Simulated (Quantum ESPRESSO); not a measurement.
# Angle-resolved view of the (110) face of CsCl-type AlRu (12-atom slab), part 2 of 2

Aim: the bands that angle-resolved photoemission would see on the (110) face of CsCl-type AlRu (12-atom slab), and the vacuum level.

Quantum ESPRESSO 7.5; DFT, PBEsol, plane waves, ultrasoft GBRV pseudopotentials, scalar-relativistic.

So far. Step 5 (Projected DOS and spectra): At the Fermi level the DOS is 11.19 states/eV a cell, and on the broadened curves Ru 4d holds 83 % of the total there.

### Step 6. Bands by layer

The bands are solved at chosen points on the fixed potential, and their plane-wave coefficients give each state's share by layer.

bands.in reads:

```
&control
  calculation = 'bands'
  prefix = 'pes'
  outdir = './tmp'
  pseudo_dir = './pp'
  verbosity = 'high'
/
&system
  ibrav = 0
  nat = 12
  ntyp = 2
  ecutwfc = 40.0
  ecutrho = 200.0
  occupations = 'smearing'
  nbnd = 68
  smearing = 'fd'
  degauss = 0.00367
/
&electrons
  conv_thr = 7.2e-08
  mixing_beta = 0.3
  electron_maxstep = 120
  mixing_mode = 'local-TF'
  diago_full_acc = .true.
/
ATOMIC_SPECIES
Al 26.9815 al_pbesol_v1.uspp.F.UPF
Ru 101.0700 ru_pbesol_v1.2.uspp.F.UPF
CELL_PARAMETERS angstrom
 2.991600160 0.000000000 0.000000000
 0.000000000 4.230762830 0.000000000
 0.000000000 0.000000000 26.576906120
ATOMIC_POSITIONS crystal
Al 1.000000000 0.000000000 0.697113980
Ru 0.500000000 0.500000000 0.696257730
Al 1.000000000 0.500000000 0.618346020
Ru 0.500000000 0.000000000 0.618051630
Al 1.000000000 0.000000000 0.539797350
Ru 0.500000000 0.500000000 0.539797350
Al 1.000000000 0.500000000 0.460202650
Ru 0.500000000 0.000000000 0.460202650
Al 1.000000000 0.000000000 0.381653980
Ru 0.500000000 0.500000000 0.381948370
Al 1.000000000 0.500000000 0.302886020
Ru 0.500000000 0.000000000 0.303742270
K_POINTS crystal
36
 0.50000000 0.00000000 0.00000000 1
 0.45000000 0.00000000 0.00000000 1
 0.40000000 0.00000000 0.00000000 1
 0.35000000 0.00000000 0.00000000 1
 0.30000000 0.00000000 0.00000000 1
 0.25000000 0.00000000 0.00000000 1
 ! [... 28 more points ...]
 0.50000000 0.12500000 0.00000000 1
 0.50000000 0.06250000 0.00000000 1
```

Launch:

```sh
OMP_NUM_THREADS=1 mpirun -n 4 pw.x -nk 4 -in bands.in > bands.out
```

Wall time 1.9 min (4 MPI ranks of Arm Neoverse V1, shared host); 7.7 min of CPU time.

A(k,E), total over k along the path and E. Zero: Fermi level.

Values in eV⁻¹, 12 rows by 16 columns, each cell a mean:
```
3.4 3.3 1.7 1.0 1.1 1.4 1.3 2.6 3.2 2.1 1.9 2.0 1.7 0.6 2.4 3.5
4.1 2.0 1.2 1.0 1.2 1.9 2.9 2.6 2.1 2.0 2.0 2.7 3.5 4.4 5.4 4.8
2.8 2.0 2.4 1.1 0.5 0.5 0.5 0.6 0.9 1.9 2.0 2.2 3.3 4.2 3.0 2.7
4.7 4.6 3.2 5.0 6.5 6.2 6.1 6.1 5.3 1.8 0.6 2.5 4.2 3.8 3.9 4.3
4.6 6.2 7.1 9.1 9.4 8.5 6.7 4.5 4.7 7.2 9.2 9.2 7.5 6.6 4.7 4.5
3.6 5.6 7.6 5.7 6.2 7.3 8.3 9.4 9.5 9.4 9.3 7.7 7.1 5.5 5.5 3.8
5.2 3.3 2.8 5.2 3.3 3.0 4.1 5.6 6.0 6.9 6.4 5.4 5.5 5.5 4.5 5.2
3.0 5.4 8.0 6.5 6.9 6.2 4.2 3.3 3.2 3.4 3.8 5.7 5.1 4.6 3.9 3.0
5.9 4.1 0.7 0.4 0.5 1.5 3.0 2.6 2.4 2.2 1.7 0.6 1.0 2.5 4.3 5.4
4.5 2.5 2.1 1.0 0.4 0.8 1.5 2.1 2.0 2.0 2.2 2.9 3.6 4.2 5.5 5.9
1.4 1.6 1.2 2.0 2.3 2.2 2.0 2.3 2.3 2.6 3.8 3.1 2.3 1.8 0.9 0.6
0.2 1.4 1.1 0.9 0.7 0.8 1.0 2.0 2.9 1.9 0.3 0.1 0.1 0.1 0.1 0.1
```
Columns: k along the path (Å⁻¹) from 0 to 3.59 (not evenly spaced); rows upwards: E (eV) from -7.7 to 3.60.

A(k,E), top over k along the path and E. Zero: Fermi level.

Values in eV⁻¹, 12 rows by 16 columns, each cell a mean:
```
1.06 1.10 0.58 0.32 0.37 0.47 0.46 1.00 1.22 0.80 0.63 0.65 0.80 0.20 0.71 1.08
1.35 0.70 0.40 0.32 0.33 0.54 0.85 0.70 0.52 0.53 0.66 0.91 1.05 1.33 1.77 1.55
0.88 0.69 0.89 0.43 0.15 0.16 0.17 0.21 0.37 0.88 0.86 0.85 1.20 1.49 1.05 0.83
1.72 1.59 1.13 1.88 2.51 2.46 2.42 2.43 2.08 0.62 0.21 0.86 1.52 1.40 1.39 1.61
1.51 2.09 2.42 3.04 3.37 3.07 2.33 1.49 1.55 2.48 3.11 3.21 2.60 2.27 1.64 1.50
1.12 1.98 2.73 2.09 1.88 2.23 2.69 3.13 3.20 3.19 3.22 2.60 2.40 1.89 1.87 1.20
2.05 1.24 1.01 1.76 1.15 1.11 1.50 1.95 2.06 2.40 2.34 2.02 1.98 1.81 1.57 2.00
1.01 1.75 2.48 1.99 2.15 1.92 1.26 0.99 0.99 1.06 1.07 1.58 1.49 1.51 1.36 1.02
1.93 1.28 0.22 0.13 0.18 0.46 0.98 0.92 0.86 0.72 0.50 0.19 0.29 0.78 1.41 1.74
1.40 0.79 0.72 0.35 0.15 0.28 0.55 0.70 0.65 0.68 0.87 1.17 1.34 1.47 1.69 1.85
0.42 0.52 0.39 0.67 0.79 0.74 0.61 0.80 0.85 0.97 1.11 0.83 0.63 0.49 0.24 0.18
0.06 0.44 0.38 0.28 0.22 0.26 0.34 0.66 0.85 0.46 0.08 0.04 0.04 0.04 0.04 0.04
```
Columns: k along the path (Å⁻¹) from 0 to 3.59 (not evenly spaced); rows upwards: E (eV) from -7.7 to 3.60.

A(k,E), middle over k along the path and E. Zero: Fermi level.

Values in eV⁻¹, 12 rows by 16 columns, each cell a mean:
```
1.25 1.07 0.57 0.34 0.39 0.50 0.42 0.61 0.71 0.52 0.65 0.68 0.10 0.16 1.03 1.35
1.39 0.64 0.36 0.41 0.58 0.84 1.21 1.23 1.10 0.88 0.70 0.88 1.39 1.74 1.89 1.65
1.05 0.59 0.64 0.26 0.16 0.16 0.14 0.13 0.13 0.18 0.29 0.50 0.89 1.18 0.96 1.00
1.23 1.37 0.91 1.24 1.43 1.30 1.26 1.28 1.15 0.53 0.16 0.74 1.14 0.98 1.12 1.13
1.56 2.05 2.31 3.00 2.63 2.39 2.06 1.53 1.62 2.23 3.00 2.82 2.32 2.08 1.38 1.48
1.37 1.66 2.17 1.50 2.43 2.84 2.90 3.12 3.12 2.99 2.89 2.54 2.34 1.70 1.78 1.42
1.15 0.87 0.79 1.69 0.97 0.82 1.14 1.67 1.85 2.14 1.69 1.33 1.55 1.85 1.35 1.19
1.00 1.92 3.06 2.55 2.56 2.32 1.66 1.33 1.24 1.27 1.64 2.50 2.15 1.59 1.18 0.94
2.06 1.50 0.30 0.15 0.20 0.53 1.01 0.77 0.71 0.80 0.74 0.24 0.45 0.97 1.48 1.94
1.67 0.88 0.63 0.31 0.14 0.22 0.37 0.72 0.67 0.66 0.43 0.59 0.94 1.31 2.09 2.17
0.54 0.52 0.46 0.65 0.73 0.76 0.81 0.73 0.65 0.69 1.56 1.44 1.09 0.84 0.37 0.27
0.10 0.50 0.34 0.30 0.24 0.27 0.34 0.71 1.22 0.94 0.13 0.06 0.05 0.05 0.04 0.04
```
Columns: k along the path (Å⁻¹) from 0 to 3.59 (not evenly spaced); rows upwards: E (eV) from -7.7 to 3.60.

Peaks of A(k,E) at the labelled points: for each region the eleven nearest the zero at most, each over 6 % of that point's highest, and the highest may be left out; weight and spread sum the levels within three half widths or 0.3 eV, so near peaks share levels. Peaks of the spectral function, the first 40 of 132 rows:

```csv
point,weight on,E (eV),A (1/eV),weight near the peak,rms spread of levels (eV)
X,total,-1.72,6.003,2,0.047
X,total,-1.26,4.132,1,0
X,total,-0.76,8.244,3,0.059
X,total,-0.36,4.698,2,0.128
X,total,-0.12,4.587,2,0.128
X,total,0.26,7.354,3,0.117
X,total,0.5,4.931,4,0.208
X,total,0.74,4.328,2,0.127
X,total,1.22,4.68,2,0.08
X,total,1.34,4.649,2,0.08
X,total,2.04,4.915,3,0.105
X,top,-1.7,1.84,0.592,0.047
X,top,-1.26,1.04,0.227,0
X,top,-0.76,2.514,0.903,0.059
X,top,-0.36,1.734,0.839,0.127
X,top,-0.12,1.968,0.839,0.127
X,top,0.26,2.614,1.1,0.121
X,top,0.5,1.866,1.45,0.206
X,top,0.74,1.523,0.746,0.127
X,top,1.22,1.403,0.581,0.08
X,top,1.34,1.364,0.581,0.08
X,top,2.02,1.691,0.959,0.11
X,middle,-2.34,1.097,0.334,0.058
X,middle,-1.74,2.36,0.816,0.047
X,middle,-1.26,2.052,0.546,0
X,middle,-0.76,3.216,1.194,0.058
X,middle,-0.38,1.246,0.734,0.187
X,middle,0.26,2.126,0.801,0.106
X,middle,0.48,1.203,1.1,0.213
X,middle,0.76,1.285,0.508,0.125
X,middle,1.22,1.875,0.839,0.08
X,middle,1.34,1.921,0.839,0.08
X,middle,2.24,3.183,1.435,0.125
Γ,total,-3.56,12.38,6,0.134
Γ,total,-3.04,8.172,4,0.166
Γ,total,-2.32,3.98,1,0
Γ,total,-1.56,8.47,3,0.095
Γ,total,-1.16,12.82,6,0.102
Γ,total,-1,12.33,8,0.159
Γ,total,-0.82,10.66,6,0.151
```

States with weight above 0.08 nearest the zero at Γ of the zone, within the window kept, -8.0 to 3.6 eV (levels that the program groups as degenerate share a row):

```csv
E (eV),"weight, total","weight, top","weight, middle"
-0.41,1.00,0.44,0.12
-0.41,1.00,0.28,0.45
-0.31,1.00,0.31,0.38
-0.04,1.00,0.46,0.09
-0.03,1.00,0.47,0.06
0.04,1.00,0.29,0.42
0.08,1.00,0.48,0.04
0.11,1.00,0.48,0.04
0.12,1.00,0.26,0.48
0.14,1.00,0.35,0.30
```

States with weight above 0.08 nearest the zero at Y of the zone, within the window kept, -8.0 to 3.6 eV (levels that the program groups as degenerate share a row):

```csv
E (eV),"weight, total","weight, top","weight, middle"
-1.61,2.00,0.21,1.59
-1.59,2.00,0.46,1.09
-1.55,2.00,0.90,0.20
-1.38,2.00,0.94,0.12
-1.31,2.00,0.85,0.30
-0.85,2.00,0.64,0.72
-0.26,2.00,0.58,0.83
0.14,2.00,0.86,0.29
0.37,2.00,0.62,0.76
0.55,2.00,0.98,0.04
```

States with weight above 0.08 nearest the zero at S of the zone, within the window kept, -8.0 to 3.6 eV (levels that the program groups as degenerate share a row):

```csv
E (eV),"weight, total","weight, top","weight, middle"
-1.66,2.00,0.50,0.99
-1.47,2.00,0.75,0.49
-1.45,2.00,0.71,0.59
-0.83,2.00,0.43,1.15
-0.70,2.00,0.76,0.49
-0.67,2.00,0.72,0.56
-0.34,2.00,0.90,0.19
0.16,2.00,0.66,0.67
0.67,2.00,0.72,0.57
1.29,2.00,0.78,0.45
```

### Step 7. What came out

- work function: 4.80 eV
- Ru 4d centre of the filled part above −10 eV, from the plotted curve, layer 1: -1.83 eV
- Ru 4d centre of the filled part above −10 eV, from the plotted curve, layer 3: -2.18 eV
- Ru 4d centre of the filled part above −10 eV, from the plotted curve, middle: -2.18 eV

In words: The Fermi level of the (110) face of CsCl-type AlRu (12-atom slab) lies 4.80 eV below the vacuum. Only the strongest levels a point were stored, too few to count surface states. At 21.2 eV the valence spectrum has its highest listed peaks within 10.8 eV at 0.8 eV (Ru 4d), 2.9 eV (Ru 4d) and 3.3 eV (Ru 4d). At 1486.7 eV the valence spectrum has its highest listed peaks within 11 eV at 0.8 eV (Ru 4d), 2.9 eV (Ru 4d) and 3.4 eV (Ru 4d). The shell named is the one with most of the intensity, cross sections included, not always the one with most states there. In the main run, from 1486.7 eV towards hard X-rays the Ru 5s share grows by 9 points, as its cross section falls more slowly with photon energy than those of the shells it gains on. The slab's own atoms span 10.5 Å, so bulk bands appear as a few quantum-well levels, and states of the two faces can mix.

[Logs are printed without paths, hosts, clocks, repeated set-up lines and the standing remarks that a program may print on its own settings, such as how far it seeks lower states.]

[Hosts, paths, dates, database ids (printed as entryN), source tags and the programs' standing remarks are cut or masked in the printed files.]

[Maps of the electrostatic potential energy from the unnamed code leave out the sawtooth potential of an applied field or a dipole correction, so their vacuum need not be flat; work functions include it.]
